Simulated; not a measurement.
# Charge state −1 of In_Zn in ZnS (F-43m)

How does the lattice of ZnS (F-43m) respond to In_Zn at charge −1, and which states lie at the filling edge? The model is a cell of 54 host atoms with 1 Zn taken out and 1 In put in.

Program: an electronic-structure code. Level of theory: plane-wave PAW DFT, r2SCAN; relaxation and single points of a defect supercell at fixed charge in a uniform background. Results are calculated unless marked as measured.

## Step 1: The starting structure

The cell holds 54 atoms: 26 Zn, 27 S and 1 In. Its edges and angles: a = 11.435 Å, b = 11.435 Å, c = 11.435 Å, α = 60.0°, β = 60.0°, γ = 60.0°. It derives from ZnS (space group F-43m). Nearest the centre at fractional (0.667, 0.333, 0.667): In47 at 0.00 Å, S22 at 2.33 Å, S40 at 2.33 Å, S24 at 2.33 Å, S28 at 2.33 Å, Zn43 at 3.81 Å, Zn35 at 3.81 Å, Zn11 at 3.81 Å. The cell carries charge −1.

The host's dielectric constants go in as inputs: 6.09 for the electrons alone, 9.21 with the ions, computed on the host (DFPT, PBEsol, on the r2SCAN cell), and a cell off the functional's own equilibrium shifts the ionic part.

The cell's shortest repeat is 11.4 Å.

## Step 2: Geometry, r2SCAN

Each atom starts 0.05 Å or so off its site in a random direction: a symmetric start keeps its symmetry, and would miss off-centre moves and Jahn–Teller distortions. Forces are taken at one point at (¼, ¼, ¼). The cell holds 1 electron more than the neutral one, with a uniform background that keeps it neutral on the whole.

The input, qm1.relax/input.yaml:

```yaml
crystal:
  lattice:
    - [0.0, 8.08548368, 8.08548368]
    - [8.08548368, 0.0, 8.08548368]
    - [8.08548368, 8.08548368, 0.0]
  atoms:
    - { symbol: Zn, position: [0.0, 0.0, 0.0] }
    - { symbol: S, position: [0.25, 0.25, 0.25] }
    - { symbol: Zn, position: [0.0, 0.0, 0.33333333] }
    - { symbol: S, position: [0.25, 0.25, 0.58333333] }
    - { symbol: Zn, position: [0.0, 0.0, 0.66666667] }
    - { symbol: S, position: [0.25, 0.25, 0.91666667] }
    - { symbol: Zn, position: [0.0, 0.33333333, 0.0] }
    - { symbol: S, position: [0.25, 0.58333333, 0.25] }
    - { symbol: Zn, position: [0.0, 0.33333333, 0.33333333] }
    - { symbol: S, position: [0.25, 0.58333333, 0.58333333] }
    - { symbol: Zn, position: [0.0, 0.33333333, 0.66666667] }
    - { symbol: S, position: [0.25, 0.58333333, 0.91666667] }
    - { symbol: Zn, position: [0.0, 0.66666667, 0.0] }
    - { symbol: S, position: [0.25, 0.91666667, 0.25] }
    - { symbol: Zn, position: [0.0, 0.66666667, 0.33333333] }
    - { symbol: S, position: [0.25, 0.91666667, 0.58333333] }
    - { symbol: Zn, position: [0.0, 0.66666667, 0.66666667] }
    - { symbol: S, position: [0.25, 0.91666667, 0.91666667] }
    - { symbol: Zn, position: [0.33333333, 0.0, 0.0] }
    - { symbol: S, position: [0.58333333, 0.25, 0.25] }
    - { symbol: Zn, position: [0.33333333, 0.0, 0.33333333] }
    - { symbol: S, position: [0.58333333, 0.25, 0.58333333] }
    - { symbol: Zn, position: [0.33333333, 0.0, 0.66666667] }
    - { symbol: S, position: [0.58333333, 0.25, 0.91666667] }
    - { symbol: Zn, position: [0.33333333, 0.33333333, 0.0] }
    - { symbol: S, position: [0.58333333, 0.58333333, 0.25] }
    - { symbol: Zn, position: [0.33333333, 0.33333333, 0.33333333] }
    - { symbol: S, position: [0.58333333, 0.58333333, 0.58333333] }
    - { symbol: Zn, position: [0.33333333, 0.33333333, 0.66666667] }
    - { symbol: S, position: [0.58333333, 0.58333333, 0.91666667] }
    - { symbol: Zn, position: [0.33333333, 0.66666667, 0.0] }
    - { symbol: S, position: [0.58333333, 0.91666667, 0.25] }
    - { symbol: Zn, position: [0.33333333, 0.66666667, 0.33333333] }
    - { symbol: S, position: [0.58333333, 0.91666667, 0.58333333] }
    - { symbol: Zn, position: [0.33333333, 0.66666667, 0.66666667] }
    - { symbol: S, position: [0.58333333, 0.91666667, 0.91666667] }
    - { symbol: Zn, position: [0.66666667, 0.0, 0.0] }
    - { symbol: S, position: [0.91666667, 0.25, 0.25] }
    - { symbol: Zn, position: [0.66666667, 0.0, 0.33333333] }
    - { symbol: S, position: [0.91666667, 0.25, 0.58333333] }
    - { symbol: Zn, position: [0.66666667, 0.0, 0.66666667] }
    - { symbol: S, position: [0.91666667, 0.25, 0.91666667] }
    - { symbol: Zn, position: [0.66666667, 0.33333333, 0.0] }
    - { symbol: S, position: [0.91666667, 0.58333333, 0.25] }
    - { symbol: Zn, position: [0.66666667, 0.33333333, 0.33333333] }
    - { symbol: S, position: [0.91666667, 0.58333333, 0.58333333] }
    - { symbol: In, position: [0.66666667, 0.33333333, 0.66666667] }
    - { symbol: S, position: [0.91666667, 0.58333333, 0.91666667] }
    - { symbol: Zn, position: [0.66666667, 0.66666667, 0.0] }
    - { symbol: S, position: [0.91666667, 0.91666667, 0.25] }
    - { symbol: Zn, position: [0.66666667, 0.66666667, 0.33333333] }
    - { symbol: S, position: [0.91666667, 0.91666667, 0.58333333] }
    - { symbol: Zn, position: [0.66666667, 0.66666667, 0.66666667] }
    - { symbol: S, position: [0.91666667, 0.91666667, 0.91666667] }
  host:
    repeats: [3, 3, 3]
    atoms:
      - { symbol: Zn, position: [0.0, 0.0, 0.0] }
      - { symbol: S, position: [0.75, 0.75, 0.75] }
total_charge: -1
basis:
  ecutwfc: 500
  xc_grid: 2
hamiltonian:
  xc: r2scan
  pseudopotentials: { kind: paw, paw: { folder: soft_1 } }
kpoints:
  mp_grid: { grid: [1, 1, 1], shift: [0.25, 0.25, 0.25] }
scf:
  occupations: { method: fixed }
  max_iter: 60
output:
  forces: true
  charged_corrections:
    epsilon: 6.09
    static_epsilon: 9.21
    defect_position: [0.666667, 0.333333, 0.666667]
relax:
  f_tol: 0.02
  max_steps: 80
  random_displacement: { amplitude: 0.05, seed: 9948 }
checkpoint:
  write: "../qm1.relax.run"
  compress: false
  write_wavefunctions: true
  write_every: 100000
```

Run with:

```console
> dft run input.yaml --threads 4 --pin off --max-ram 15073MiB --backend cpu --events-out ev --progress --plain --runs-dir out
```

Numbers of over 12 decimals in the logs are rounded to 6 here.

What it wrote:

```text
[... repeated set-up lines and file paths are left out, and long positions are rounded to six places ...]
Engine: dft, aarch64-unknown-linux-gnu
Pseudopotentials: kind: paw
Pseudopotential: Zn, paw, valence charge 12, recommended cutoff 500 eV (meta_gga), soft_1/Zn.paw
Pseudopotential: S, paw, valence charge 6, recommended cutoff 500 eV (meta_gga), soft_1/S.paw
Pseudopotential: In, paw, valence charge 13, recommended cutoff 500 eV (meta_gga), soft_1/In.paw
Functional definition: r2SCAN
  parameter k0 = 0.174
  parameter k1 = 0.065
  parameter a1 = 4.9479
  exchange = r2scan_x(k0 = k0, k1 = k1, a1 = a1)
  correlation = r2scan_c
Crystal: 54 atoms, lattice volume = 1057.178 Å³
Basis set: ecut = 500 eV, 26813 PW (Γ), exchange–correlation on 180×180×180 points (8 copies of the dense FFT grid, shifted against one another)
Bands: 298, of which v1, the nominal top of the filled ones, is band 244 counted from 1 (243 counted from 0)
Symmetry: 1 space group operations
k-points: 1
Non-local potential: Zn, projectors of the file, l = 0: 2, l = 1: 2, l = 2: 3, l = 3: 1
Non-local potential: S, projectors of the file, l = 0: 2, l = 1: 2, l = 2: 1
Non-local potential: In, projectors of the file, l = 0: 2, l = 1: 2, l = 2: 2, l = 3: 1
PAW form: soft (Blöchl's): semilocal exchange-correlation on the pseudo side does not see the compensation charge
PAW frozen core: Zn, regenerated for the run's functional (the file was generated under x = pbe(κ = 0.804, μ = 0.219515), c = pbe(β = 0.066725))
PAW frozen core: S, regenerated for the run's functional (the file was generated under x = pbe(κ = 0.804, μ = 0.219515), c = pbe(β = 0.066725))
PAW frozen core: In, regenerated for the run's functional (the file was generated under x = pbe(κ = 0.804, μ = 0.219515), c = pbe(β = 0.066725))
PAW one-centre angular grid: Zn, 590 points (default); XC on 160 Gauss nodes
PAW one-centre angular grid: S, 302 points (default); XC on 160 Gauss nodes
PAW one-centre angular grid: In, 590 points (default); XC on 160 Gauss nodes
Initial density: superposition of atomic densities (chi_scale 0.1, normalization cell, long waves kept (reshape's long-wave potential 0.02 eV rms))
Initial wavefunctions: pseudopotential atomic-orbital guess
Functional: x = r2scan, c = r2scan; τ floored in thin density (d = 2e-4 eV/Å³)
iter 1 solved again at ethr=2.59e-3 eV; its pass at ethr=3.10e-3 eV (dr2=1.27e1 eV) is discarded
SCF iter   1: F=—  HF=-116574.815758 eV  |F-HF|=—  |Δ(HF+E_count)|=         —  Δρ=4.52e-2  dr2=1.27e1  dr2_τ=4.60e-1  ethr=2.59e-3  ⟨swp⟩=1.0  Hψ=1420  notcnv=0  defer=49
preconditioner: auto → Resta (q_TF=auto, 2.398 Å⁻¹)  ε∞=5.5  [insulator: Δε(μ)=0.746 eV  Ē_g=11.930 eV  n_scr=258 (ndim 8)  ℏωp=25.2 eV  f_vac=0.000  ε∞_Penn≈5.5]
SCF iter   2: F=—  HF=-116574.268313 eV  |F-HF|=—  |Δ(HF+E_count)|=   5.47e-1  Δρ=1.85e-2  dr2=2.92e0  dr2_τ=3.15e-2  ethr=2.59e-3  ⟨swp⟩=2.0  Hψ=466  notcnv=0  defer=52
SCF iter   3: F=—  HF=-116574.542841 eV  |F-HF|=—  |Δ(HF+E_count)|=   2.75e-1  Δρ=1.21e-2  dr2=9.31e-1  dr2_τ=1.26e-2  ethr=5.98e-4  ⟨swp⟩=2.0  Hψ=465  notcnv=0  defer=52
SCF iter   4: F=—  HF=-116574.411773 eV  |F-HF|=—  |Δ(HF+E_count)|=   1.31e-1  Δρ=2.90e-3  dr2=5.80e-2  dr2_τ=9.26e-4  ethr=1.91e-4  ⟨swp⟩=2.0  Hψ=544  notcnv=0  defer=52
SCF iter   5: F=—  HF=-116574.427619 eV  |F-HF|=—  |Δ(HF+E_count)|=   1.58e-2  Δρ=4.58e-4  dr2=2.04e-3  dr2_τ=2.00e-4  ethr=1.19e-5  ⟨swp⟩=2.0  Hψ=464  notcnv=0  defer=52
SCF iter   6: F=—  HF=-116574.429031 eV  |F-HF|=—  |Δ(HF+E_count)|=   1.41e-3  Δρ=2.92e-4  dr2=5.55e-4  dr2_τ=6.40e-6  ethr=4.19e-7  ⟨swp⟩=2.0  Hψ=542  notcnv=0  defer=52
SCF iter   7: F=—  HF=-116574.429040 eV  |F-HF|=—  |Δ(HF+E_count)|=   9.74e-6  Δρ=1.70e-4  dr2=1.99e-4  dr2_τ=2.08e-6  ethr=1.14e-7  ⟨swp⟩=2.0  Hψ=462  notcnv=0  defer=52
SCF iter   8: F=—  HF=-116574.429024 eV  |F-HF|=—  |Δ(HF+E_count)|=   1.61e-5  Δρ=3.69e-5  dr2=1.77e-5  dr2_τ=2.89e-7  ethr=4.07e-8  ⟨swp⟩=2.0  Hψ=494  notcnv=0  defer=52
SCF iter   9: F=-116574.429025 eV  HF=-116574.429025 eV  |F-HF|=4.32e-7  |Δ(HF+E_count)|=   3.96e-7  Δρ=1.82e-5  dr2=1.71e-6  dr2_τ=2.23e-8  ethr=2.05e-9  ⟨swp⟩=5.0  Hψ=1094  notcnv=0
SCF 1 converged in 9 iterations: F = -116574.429025 eV  dr2 = 1.71e-6
  greatest PAW one-centre occupation: 0.983 electrons in one spin orbital (limit 2), on the Zn atom at site 50 (counted from 0), in its partial waves of l = 2
relax step   1: F+E_penalty+E_count = -116574.42902509 eV  Δ(F+E_penalty+E_count) = +0.000e0 eV  max|allowed force component| = 2.044e0 eV/Å  Δτ_max = 0.0000 Å  (9 SCF iters, dr2 threshold 1.00e-5 eV, accepted)
[... the SCF cycles and remarks between the steps are left out from here to the last step ...]
relax step   2: F+E_penalty+E_count = -116575.63549644 eV  Δ(F+E_penalty+E_count) = -1.206e0 eV  max|allowed force component| = 6.650e-1 eV/Å  Δτ_max = 0.1733 Å  (6 SCF iters, dr2 threshold 1.00e-4 eV, accepted)
relax step   3: F+E_penalty+E_count = -116576.00004307 eV  Δ(F+E_penalty+E_count) = -3.645e-1 eV  max|allowed force component| = 3.287e-1 eV/Å  Δτ_max = 0.1772 Å  (7 SCF iters, dr2 threshold 2.76e-5 eV, accepted)
relax step   4: F+E_penalty+E_count = -116576.13709007 eV  Δ(F+E_penalty+E_count) = -1.370e-1 eV  max|allowed force component| = 2.349e-1 eV/Å  Δτ_max = 0.1601 Å  (7 SCF iters, dr2 threshold 1.14e-5 eV, accepted)
relax step   5: F+E_penalty+E_count = -116576.21239361 eV  Δ(F+E_penalty+E_count) = -7.530e-2 eV  max|allowed force component| = 2.205e-1 eV/Å  Δτ_max = 0.1921 Å  (7 SCF iters, dr2 threshold 1.35e-5 eV, accepted)
relax step   6: F+E_penalty+E_count = -116576.32150561 eV  Δ(F+E_penalty+E_count) = -1.091e-1 eV  max|allowed force component| = 1.990e-1 eV/Å  Δτ_max = 0.1939 Å  (6 SCF iters, dr2 threshold 2.48e-5 eV, accepted)
relax step   7: F+E_penalty+E_count = -116576.38862320 eV  Δ(F+E_penalty+E_count) = -6.712e-2 eV  max|allowed force component| = 1.244e-1 eV/Å  Δτ_max = 0.1963 Å  (6 SCF iters, dr2 threshold 3.23e-5 eV, accepted)
relax step   8: F+E_penalty+E_count = -116576.41777401 eV  Δ(F+E_penalty+E_count) = -2.915e-2 eV  max|allowed force component| = 7.533e-2 eV/Å  Δτ_max = 0.1836 Å  (7 SCF iters, dr2 threshold 6.05e-6 eV, accepted)
relax step   9: F+E_penalty+E_count = -116576.42265508 eV  Δ(F+E_penalty+E_count) = -4.881e-3 eV  max|allowed force component| = 6.623e-2 eV/Å  Δτ_max = 0.0509 Å  (7 SCF iters, dr2 threshold 2.08e-6 eV, accepted)
relax step  10: F+E_penalty+E_count = -116576.42556330 eV  Δ(F+E_penalty+E_count) = -2.908e-3 eV  max|allowed force component| = 1.051e-2 eV/Å  Δτ_max = 0.0228 Å  (6 SCF iters, dr2 threshold 1.61e-6 eV, accepted)
iter 1 solved again at ethr=1.37e-10 eV; its pass at ethr=3.10e-3 eV (dr2=6.70e-7 eV) is discarded
SCF iter   1: F=—  HF=-116576.425563 eV  |F-HF|=—  |Δ(HF+E_count)|=         —  Δρ=6.45e-6  dr2=6.71e-7  dr2_τ=1.05e-8  ethr=1.37e-10  ⟨swp⟩=1.0  Hψ=757  notcnv=0  defer=45
SCF iter   2: F=—  HF=-116576.425563 eV  |F-HF|=—  |Δ(HF+E_count)|=   6.38e-8  Δρ=3.70e-6  dr2=3.00e-7  dr2_τ=2.56e-9  ethr=1.37e-10  ⟨swp⟩=2.0  Hψ=405  notcnv=0  defer=45
SCF iter   3: F=—  HF=-116576.425564 eV  |F-HF|=—  |Δ(HF+E_count)|=   1.02e-7  Δρ=3.81e-6  dr2=1.12e-7  dr2_τ=1.15e-9  ethr=6.14e-11  ⟨swp⟩=2.0  Hψ=469  notcnv=0  defer=45
SCF iter   4: F=-116576.425563 eV  HF=-116576.425563 eV  |F-HF|=6.11e-10  |Δ(HF+E_count)|=   2.67e-8  Δρ=6.01e-7  dr2=4.54e-9  dr2_τ=7.99e-11  ethr=2.05e-11  ⟨swp⟩=5.0  Hψ=1070  notcnv=0
SCF 11 converged in 4 iterations: F = -116576.425563 eV  dr2 = 4.54e-9
relax step  11: F+E_penalty+E_count = -116576.42556350 eV  Δ(F+E_penalty+E_count) = -1.996e-7 eV  max|allowed force component| = 1.052e-2 eV/Å  Δτ_max = 0.0000 Å  (4 SCF iters, accepted)
NSCF: frozen V_eff on 1 k-points
the band table was solved once a step of the walk had ended and its energy, with any forces and stress, was formed, with the checks that follow a solve (1297 applications of the Hamiltonian). They found nothing against the state; [...]
iter 1 solved again at ethr=1.00e-12 eV; its pass at ethr=3.10e-3 eV (dr2=4.60e-9 eV) is discarded
SCF iter   1: F=—  HF=-116576.425563 eV  |F-HF|=—  |Δ(HF+E_count)|=         —  Δρ=6.02e-7  dr2=4.54e-9  dr2_τ=7.99e-11  ethr=1.00e-12  ⟨swp⟩=2.0  Hψ=1071  notcnv=0
SCF iter   2: F=-116576.425563 eV  HF=-116576.425563 eV  |F-HF|=8.73e-11  |Δ(HF+E_count)|=  3.20e-10  Δρ=3.32e-7  dr2=1.92e-9  dr2_τ=1.34e-11  ethr=1.00e-12  ⟨swp⟩=3.0  Hψ=610  notcnv=0
SCF 12 converged in 2 iterations: F = -116576.425563 eV  dr2 = 1.92e-9
NSCF: frozen V_eff on 1 k-points
the band table was solved once a step of the walk had ended and its energy, with any forces and stress, was formed, with the checks that follow a solve (902 applications of the Hamiltonian). They found nothing against the state; [...]
SCF converged after 2 iterations
Free energy (F): -116576.425563 eV
Harris-Foulkes:  -116576.425563 eV  (|F-HF|=8.73e-11)
Internal energy: -116576.425563 eV  (E = F + TS)
E sigma→0 (E₀):  -116576.425563 eV
Fermi energy:    7.691085 eV
--- Per-component energies (eV) ---
  E_band       = -36.832901
  E_kinetic    = 6902.372716
  E_local      = -60349.635096  (includes V_loc(G=0)·N_el)
  E_nonlocal   = 22749.160718
  E_hartree    = 23117.551064
  E_xc         = -4235.290221
  E_vxc        = -3859.578259  (∫ρ·V_xc dr)
  E_paw        = -70719.406319  (= ΣΔE_a)
  E_vpaw       = -11903.420338  (= ΣTr[D̂ρ^β])
  E_aug_tail   = 0.001763  (compensation charges beyond the density's cutoff)
  E_vtau       = 189.163647  (kinetic-family band-sum trace: ∫τ·v_τ [+ j·A + Jᵃ·Aᵃ] dr)
  E_ewald      = -34034.433998
  E_core_change = -6.746190  (= ΣΔE_core)
  E_smearing   = -0.000000  (= −TS)
  E_closure    = 0.000000  (closes the sum)
  E_deformation_potential = -12.086707  (in the stress; not in F)
  Σ components = -116576.425563   (vs F -116576.425563, Δ=0.00e0)
--- Forces (eV/Å), atoms counted from 1 ---
  atom   1  Zn     0.00122896    -0.00127978     0.00132954
  atom   2  S     -0.00248537    -0.00078066    -0.00285926
  [... 8 atoms left out ...]
  atom  11  Zn     0.00002469     0.00012977     0.00153724
  [... 10 atoms left out ...]
  atom  22  S      0.00317248     0.00331367     0.00286626
  [... 1 atom left out ...]
  atom  24  S      0.00146358     0.00058206    -0.00947286
  atom  25  Zn     0.00087796    -0.00050770     0.00202153
  [... 2 atoms left out ...]
  atom  28  S      0.00111414    -0.00969827     0.00075958
  [... 6 atoms left out ...]
  atom  35  Zn     0.00151011     0.00119058     0.00088730
  [... 4 atoms left out ...]
  atom  40  S     -0.01051550     0.00105153     0.00079913
  [... 2 atoms left out ...]
  atom  43  Zn     0.00167695     0.00166932    -0.00007166
  [... 3 atoms left out ...]
  atom  47  In     0.00283309     0.00227458    -0.00051240
  [... 5 atoms left out ...]
  atom  53  Zn     0.00002639    -0.00037396     0.00142175
  [... 1 atom left out ...]
  max |Σ_I F_I| component: 1.51e-4 eV/Å
--- Charged-cell corrections in eV (Makov–Payne, q = -1.000 e, ε = 9.210) ---
  F (periodic)     = -116576.425563  (uncorrected; the corrections below are reported, never added to it)
  E_corr1          = +0.221642  (monopole, q²α_M/2εL)
  F Makov-Payne    = -116576.203921  (F + E_corr1; no measured alignment; for a localised charge, not one spread in a band: unchecked)
  no potential alignment in this run, which stands beside a crystal: run the host's input off dft write-host-input, and read the two finished runs by dft place-levels (neither reads a slab, a wire or a sheet, whose cell leaves a vacuum)
--- Band table (eV) ---
  k-point 0: bands = ["-7.9733", "-7.5983", "-7.4632", "-7.4630", [... 290 left out ...] "12.8773", "12.8773", "13.0170", "13.0171"]
--- Relaxed structure (11 steps of the walk, 11 accepted, 0 SCFs on fresh bases) ---
  F+E_penalty+E_count = -116576.42556350 eV   max|allowed force component| = 1.052e-2 eV/Å
  atoms:
    - { symbol: Zn, position: [-0.001342, -0.002473, -0.001500] }
    - { symbol: S, position: [0.250485, 0.249702, 0.250279] }
    [... 8 atoms left out ...]
    - { symbol: Zn, position: [0.004312, 0.330082, 0.663187] }
    [... 10 atoms left out ...]
    - { symbol: S, position: [0.593220, 0.259978, 0.592989] }
    [... 1 atom left out ...]
    - { symbol: S, position: [0.562903, 0.229649, 0.959443] }
    - { symbol: Zn, position: [0.323595, 0.331127, 0.004016] }
    [... 2 atoms left out ...]
    - { symbol: S, position: [0.562826, 0.626579, 0.562674] }
    [... 6 atoms left out ...]
    - { symbol: Zn, position: [0.323555, 0.670917, 0.664275] }
    [... 4 atoms left out ...]
    - { symbol: S, position: [0.959781, 0.229605, 0.562695] }
    [... 2 atoms left out ...]
    - { symbol: Zn, position: [0.663334, 0.330107, 0.004052] }
    [... 3 atoms left out ...]
    - { symbol: In, position: [0.702833, 0.369617, 0.702486] }
    [... 5 atoms left out ...]
    - { symbol: Zn, position: [0.663324, 0.671056, 0.663197] }
    [... 1 atom left out ...]
```

Wall time 4.8 min (4 threads of Arm Neoverse V2, shared host); peak memory 2.9 GiB.

The steps of the relaxation:

| step | energy less that of the first step (eV) | largest force component (eV/Å) |
| --- | --- | --- |
| 1 | 0.0000 | 2.0444 |
| 2 | -1.2065 | 0.6650 |
| 3 | -1.5710 | 0.3287 |
| 4 | -1.7081 | 0.2349 |
| 5 | -1.7834 | 0.2205 |
| 6 | -1.8925 | 0.1990 |
| 7 | -1.9596 | 0.1244 |
| 8 | -1.9887 | 0.0753 |
| 9 | -1.9936 | 0.0662 |
| 10 | -1.9965 | 0.0105 |
| 11 | -1.9965 | 0.0105 |

The atoms that moved most (Å, from the sites as typed, ahead of the random displacement):

| atom | dx | dy | dz | length |
| --- | --- | --- | --- | --- |
| In47 | 0.583 | 0.582 | 0.584 | 1.010 |
| S28 | 0.182 | -0.333 | 0.182 | 0.421 |
| S40 | -0.332 | 0.182 | 0.182 | 0.420 |
| S24 | 0.181 | 0.181 | -0.332 | 0.419 |
| S22 | 0.158 | 0.158 | 0.159 | 0.274 |
| Zn29 | -0.050 | 0.088 | 0.088 | 0.134 |
| Zn41 | 0.088 | -0.051 | 0.088 | 0.134 |
| Zn45 | 0.088 | 0.088 | -0.050 | 0.134 |

The largest force component ends at 0.0105 eV/Å, within the tolerance of 0.02 eV/Å. The energy fell by 2.00 eV, counted from the randomly displaced start.

Neighbours of In47 at the end:

| atom | distance (Å) |
| --- | --- |
| S40 | 2.629 |
| S28 | 2.629 |
| S24 | 2.629 |
| Zn53 | 3.063 |
| Zn11 | 3.064 |
| Zn43 | 3.064 |
| S22 | 3.069 |
| S46 | 3.602 |
| S42 | 3.603 |
| S30 | 3.603 |

[end of part 1 of 2]

[Logs are printed without paths, hosts, clocks, repeated set-up lines and the standing remarks that a program may print on its own settings, such as how far it seeks lower states.]

[Hosts, paths, dates, database ids (printed as entryN), source tags and the programs' standing remarks are cut or masked in the printed files.]

[A defect's name tells the site on which it was built; relaxed atoms can leave that site.]

[For some hosts the program warned that the k-mesh of the response run may be too coarse for force constants and the static dielectric constant; such warnings are not shown here.]
